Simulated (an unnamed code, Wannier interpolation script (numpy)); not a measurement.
**Strain and the Hall conductivities of MgTl**

Aim: follow the Hall conductivities of MgTl as the cell is strained.

Main program and level: unnamed code; PBE, plane waves, spinors with spin–orbit coupling; Wannier interpolation.

Most raw output is cut from this account.

The database entry behind the starting cell differs from later determinations by our own check (0.1 to 0.3 % short, probably kX units), so it need not match the best structure at ambient conditions.

**1. Starting point**

The structure is cubic, space group Pm-3m (No. 221). Conventional cell: a = 3.628 Å, b = 3.628 Å, c = 3.628 Å, α = 90.00°, β = 90.00°, γ = 90.00°. Mg has 8 Tl at 3.14 Å nearest. Nearest to Tl lie 8 Mg at 3.14 Å. Farther neighbours are not listed.

The cell is taken from the Crystallography Open Database. 

**2. Self-consistent run, the unnamed code**

A spin Hall current needs spin–orbit coupling here, so the states are spinors from the start. The run fixes the density and the energy scale for the windows of the Wannier step. A path through the zone is solved too, as a test for the model.

input.yaml reads:

```yaml
crystal:
  lattice:
    - [3.628, 0.0, 0.0]
    - [0.0, 3.628, 0.0]
    - [0.0, 0.0, 3.628]
  atoms:
    - { symbol: Mg, position: [0.0, 0.0, 0.0] }
    - { symbol: Tl, position: [0.5, 0.5, 0.5] }
kpoints:
  mp_grid: { grid: [6, 6, 6] }
  band_path:
    path:
      - [0.0, 0.0, 0.0]
      - [0.0, 0.5, 0.0]
      - [0.5, 0.5, 0.0]
      - [0.0, 0.0, 0.0]
      - [0.5, 0.5, 0.5]
      - [0.0, 0.5, 0.0]
    npoints: 15
scf:
  occupations: { method: fermi_dirac, width: 0.05 }
  n_extra_bands: 13
  max_iter: 120
hamiltonian:
  xc: pbe
magnetization:
  noncollinear: true
  spin_orbit: true
output:
  write_bands: true
  eigenvalues: true
checkpoint:
  write: ck
```

Launch:

```bash
$ dft run input.yaml --threads 2 --pin off --max-ram 5120MiB --backend cpu --events-out ev --progress --plain --runs-dir out
```

Run time: 11 s. Hardware: 2 threads of Arm Neoverse V1, shared host; peak memory 0.39 GiB.

Read from the output:

```
Fermi energy : 9.322 eV
```

The run, held to time reversal, converged; its Fermi energy lies at 9.32 eV on this program's zero.

**3. The Wannier set**

The dense sums are done on a tight-binding model made from this coarse mesh. The frozen window covers the Fermi energy, where the model has to be best; the outer window reaches high to give the trial orbitals states to project on.

Trial orbitals: Mg 3s, Mg 3p, Tl 6s and Tl 6p (16 spinor functions). The windows are counted from the Fermi energy of the run before: outer to 30.0 eV above it, frozen to 1.9 eV.

input.yaml, the sections that differ from step 2:

```yaml
kpoints:
  mp_grid: { grid: [6, 6, 6] }
checkpoint:
  read: ck
output:
  wannier:
    kmesh: [4, 4, 4]
    projections:
      - { species: Mg, l: s, shell: 3 }
      - { species: Mg, l: p, shell: 3 }
      - { species: Tl, l: s, shell: 6 }
      - { species: Tl, l: p, shell: 6 }
    seedname: w
    disentanglement:
      window: [-0.35, 39.33]
      frozen_window: [-0.35, 11.22]
      conv_tol: 1.0e-07
      mix: 0.5
    minimise: true
    conv_tol: 1.0e-05
    max_iter: 1500
    write_tb: true
# crystal, scf, hamiltonian, magnetization: as in step 2
```

Elapsed: 30 s, on 2 threads; peak memory 0.62 GiB; 58 s of CPU time.

This step gave:

| Quantity | Value |
| --- | --- |
| gauge-invariant spread | 22.36 Å² |
| total spread | 29.38 Å² |
| line searches of the spread | 35 |
| subspace iterations | 68 |
| mean miss of frozen states between mesh points | 0.1156 eV |

The run warns that some states missed the solver's threshold; the test on the path below shows whether that reached the model.

**4. Berry-phase sums**

Now the model is summed over the zone. Several meshes show the convergence; the finer ones use the symmetry of the state to skip equivalent points.

A script picks the subspace from the projections, lowers the spread by a short descent, and takes spin and orbital operators from the orthonormalised projections. Pairs of states closer than 0.02 eV are damped in the spin and orbital sums (the key broadening serves the optics alone). Meshes are rounded to multiples of the Wannier mesh, and the results are averaged over the point group, which imposes its zeros and equalities. The tops of the windows are set anew from the energies on the Wannier mesh. 

berry.in reads:

```
seed = w
model = projections
fermi_energy = 9.32243
temperature = 300
threads = 2
electrons = 5
meshes = 28 28 28  56 56 56  88 88 88
reduce_mesh = true
outer_window = -0.35 37.93
frozen_window = -0.35 11.47
subspace_iterations = 15
spread_steps = 150
start = atomic
broadening = 0.2
bands_file = bands.tsv
path = 0 0 0  0 0.5 0  0.5 0.5 0  0 0 0  0.5 0.5 0.5  0 0.5 0
check_window = 1.5
```

Launch:

```bash
$ python berry.py berry.in
```

Elapsed: 17 s, on 2 threads; peak memory 0.25 GiB.

The model misses the run's bands near the Fermi energy by more than 50 meV r.m.s. or 400 meV, so its sums are not taken as properties.

This step gave:

```
least singular value of the projections            : 0.1917
miss along the path near the Fermi energy, r.m.s.  : 0.1683 eV
miss along the path near the Fermi energy, largest : 0.5402 eV
```

**5. The state with spin–orbit coupling, the unnamed code**

The cell is changed (axial strain -0.040, counted from the unstrained cell), and the chain is run anew.

The cell differs from the one that the last finished run ended in (a 3.628 → 3.703 Å, b 3.628 → 3.703 Å, c 3.628 → 3.483 Å).

input.yaml, the sections that differ from step 3:

```yaml
crystal:
  lattice:
    - [3.70281199, 0.0, 0.0]
    - [0.0, 3.70281199, 0.0]
    - [0.0, 0.0, 3.48288]
  atoms:
    - { symbol: Mg, position: [0.0, 0.0, 0.0] }
    - { symbol: Tl, position: [0.5, 0.5, 0.5] }
kpoints:
  mp_grid: { grid: [6, 6, 6] }
  band_path:
    path:
      - [0.0, 0.0, 0.0]
      - [0.0, 0.5, 0.0]
      - [0.5, 0.5, 0.0]
      - [0.0, 0.0, 0.0]
      - [0.0, 0.0, 0.5]
      - [0.0, 0.5, 0.5]
    npoints: 15
output:
  write_bands: true
  eigenvalues: true
checkpoint:
  write: ck
# scf, hamiltonian, magnetization: as in step 3
```

Launch:

```bash
$ dft run input.yaml --threads 2 --pin off --max-ram 5120MiB --backend cpu --events-out ev --progress --plain --runs-dir out
```

Wall time 12 s (2 threads); peak memory 0.42 GiB.

Read from the output:

| Quantity | Value |
| --- | --- |
| Fermi energy | 9.344 eV |

The run, held to time reversal, converged; its Fermi energy lies at 9.34 eV on this program's zero.

**6. Wannier functions**

The Wannier step is made anew for this run.

Trial orbitals: Mg 3s, Mg 3p, Tl 6s and Tl 6p (16 spinor functions). The windows are counted from the Fermi energy of the run before: outer to 30.0 eV above it, frozen to 2.0 eV.

input.yaml, the sections that differ from step 5:

```yaml
kpoints:
  mp_grid: { grid: [6, 6, 6] }
checkpoint:
  read: ck
output:
  wannier:
    kmesh: [4, 4, 4]
    projections:
      - { species: Mg, l: s, shell: 3 }
      - { species: Mg, l: p, shell: 3 }
      - { species: Tl, l: s, shell: 6 }
      - { species: Tl, l: p, shell: 6 }
    seedname: w
    disentanglement: { window: [-0.35, 39.35], frozen_window: [-0.35, 11.3] }
# crystal, scf, hamiltonian, magnetization: as in step 5
```

Wall time 43 s (2 threads); peak memory 0.62 GiB; 83 s of CPU time.

The run warns that some states missed the solver's threshold; the test on the path below shows whether that reached the model.

The run wrote the overlaps, projections and energies for the next step.

**7. Sums over the zone**

The script again builds its own model from the overlaps and sums it.

berry.in reads:

```
seed = w
model = projections
fermi_energy = 9.34366
temperature = 300
threads = 2
electrons = 5
meshes = 28 28 28  56 56 56  88 88 88
reduce_mesh = true
outer_window = -0.35 36.69
frozen_window = -0.35 11.55
subspace_iterations = 15
spread_steps = 150
start = atomic
broadening = 0.05
bands_file = bands.tsv
path = 0 0 0  0 0.5 0  0.5 0.5 0  0 0 0  0 0 0.5  0 0.5 0.5
check_window = 1.5
```

Launch:

```bash
$ python berry.py berry.in
```

Elapsed: 30 s, on 2 threads; peak memory 0.24 GiB.

The model misses the run's bands near the Fermi energy by more than 50 meV r.m.s. or 400 meV, so its sums are not taken as properties.

Numbers from this step:

* least singular value of the projections: 0.1813
* miss along the path near the Fermi energy, r.m.s.: 0.1607 eV
* miss along the path near the Fermi energy, largest: 0.5001 eV

**8. Self-consistent run, the unnamed code**

The cell is changed (volume strain -0.060, counted from the unstrained cell), and the chain is run anew.

The cell differs from the one that the last finished run ended in (a 3.703 → 3.554 Å, b 3.703 → 3.554 Å, c 3.483 → 3.554 Å).

input.yaml, the sections that differ from step 6:

```yaml
crystal:
  lattice:
    - [3.5539384, 0.0, 0.0]
    - [0.0, 3.5539384, 0.0]
    - [0.0, 0.0, 3.5539384]
  atoms:
    - { symbol: Mg, position: [0.0, 0.0, 0.0] }
    - { symbol: Tl, position: [0.5, 0.5, 0.5] }
kpoints:
  mp_grid: { grid: [6, 6, 6] }
  band_path:
    path:
      - [0.0, 0.0, 0.0]
      - [0.0, 0.5, 0.0]
      - [0.5, 0.5, 0.0]
      - [0.0, 0.0, 0.0]
      - [0.5, 0.5, 0.5]
      - [0.0, 0.5, 0.0]
    npoints: 15
output:
  write_bands: true
  eigenvalues: true
checkpoint:
  write: ck
# scf, hamiltonian, magnetization: as in step 6
```

Launch:

```bash
$ dft run input.yaml --threads 2 --pin off --max-ram 5120MiB --backend cpu --events-out ev --progress --plain --runs-dir out
```

It took 9 s on 2 threads; peak memory 0.38 GiB.

This step gave:

```
Fermi energy : 10.17 eV
```

The run, held to time reversal, converged; its Fermi energy lies at 10.17 eV on this program's zero.

**9. Wannier functions**

Trial orbitals: Mg 3s, Mg 3p, Tl 6s and Tl 6p (16 spinor functions). The windows are counted from the Fermi energy of the run before: outer to 31.3 eV above it, frozen to 2.1 eV.

input.yaml, the sections that differ from step 8:

```yaml
kpoints:
  mp_grid: { grid: [6, 6, 6] }
checkpoint:
  read: ck
output:
  wannier:
    kmesh: [4, 4, 4]
    projections:
      - { species: Mg, l: s, shell: 3 }
      - { species: Mg, l: p, shell: 3 }
      - { species: Tl, l: s, shell: 6 }
      - { species: Tl, l: p, shell: 6 }
    seedname: w
    disentanglement:
      window: [0.06, 41.44]
      frozen_window: [0.06, 12.23]
      conv_tol: 1.0e-07
      mix: 1.0
    minimise: true
    conv_tol: 1.0e-05
    max_iter: 1500
    write_tb: true
# crystal, scf, hamiltonian, magnetization: as in step 8
```

The job ended after 27 s (2 threads; peak memory 0.61 GiB).

This step gave:

- gauge-invariant spread: 22.16 Å²
- total spread: 29.12 Å²
- line searches of the spread: 35
- subspace iterations: 37
- mean miss of frozen states between mesh points: 0.1271 eV

The run warns that some states missed the solver's threshold; the test on the path below shows whether that reached the model.

**10. Interpolation on dense meshes**

berry.in reads:

```
seed = w
model = projections
fermi_energy = 10.16942
temperature = 300
threads = 2
electrons = 5
meshes = 28 28 28  60 60 60  88 88 88
reduce_mesh = true
outer_window = 0.06 40.23
frozen_window = 0.06 12.48
subspace_iterations = 15
spread_steps = 150
start = atomic
broadening = 0.2
bands_file = bands.tsv
path = 0 0 0  0 0.5 0  0.5 0.5 0  0 0 0  0.5 0.5 0.5  0 0.5 0
check_window = 1.5
```

Launch:

```bash
$ python berry.py berry.in
```

It took 17 s on 2 threads; peak memory 0.25 GiB.

The model misses the run's bands near the Fermi energy by more than 50 meV r.m.s. or 400 meV, so its sums are not taken as properties.

This step gave:

| Property | Result |
| --- | --- |
| least singular value of the projections | 0.1684 |
| miss along the path near the Fermi energy, r.m.s. | 0.1905 eV |
| miss along the path near the Fermi energy, largest | 0.6335 eV |

**11. Outcome**

```json
{
 "comparison": "none obtained"
}
```

**Reading.** Fewer than two runs gave values that stand (unstrained: the model missed its limits, axial strain -0.040: the model missed its limits and volume strain -0.060: the model missed its limits), so the series gives no comparison.

[Logs and program files are shortened in this print: banners, set-up blocks, solver, clock and traceback lines can be left out without a mark of their own.]

[Logs are printed without paths, hosts, clocks, repeated set-up lines and the standing remarks that a program may print on its own settings, such as how far it seeks lower states.]

[Hosts, paths, dates, database ids (printed as entryN), source tags and the programs' standing remarks are cut or masked in the printed files.]

[Where a cell is said to come from a database of computed structures, the database is the Materials Project.]

[Lattice constants of own cells that a recipe calls measured were typed without a cited source.]
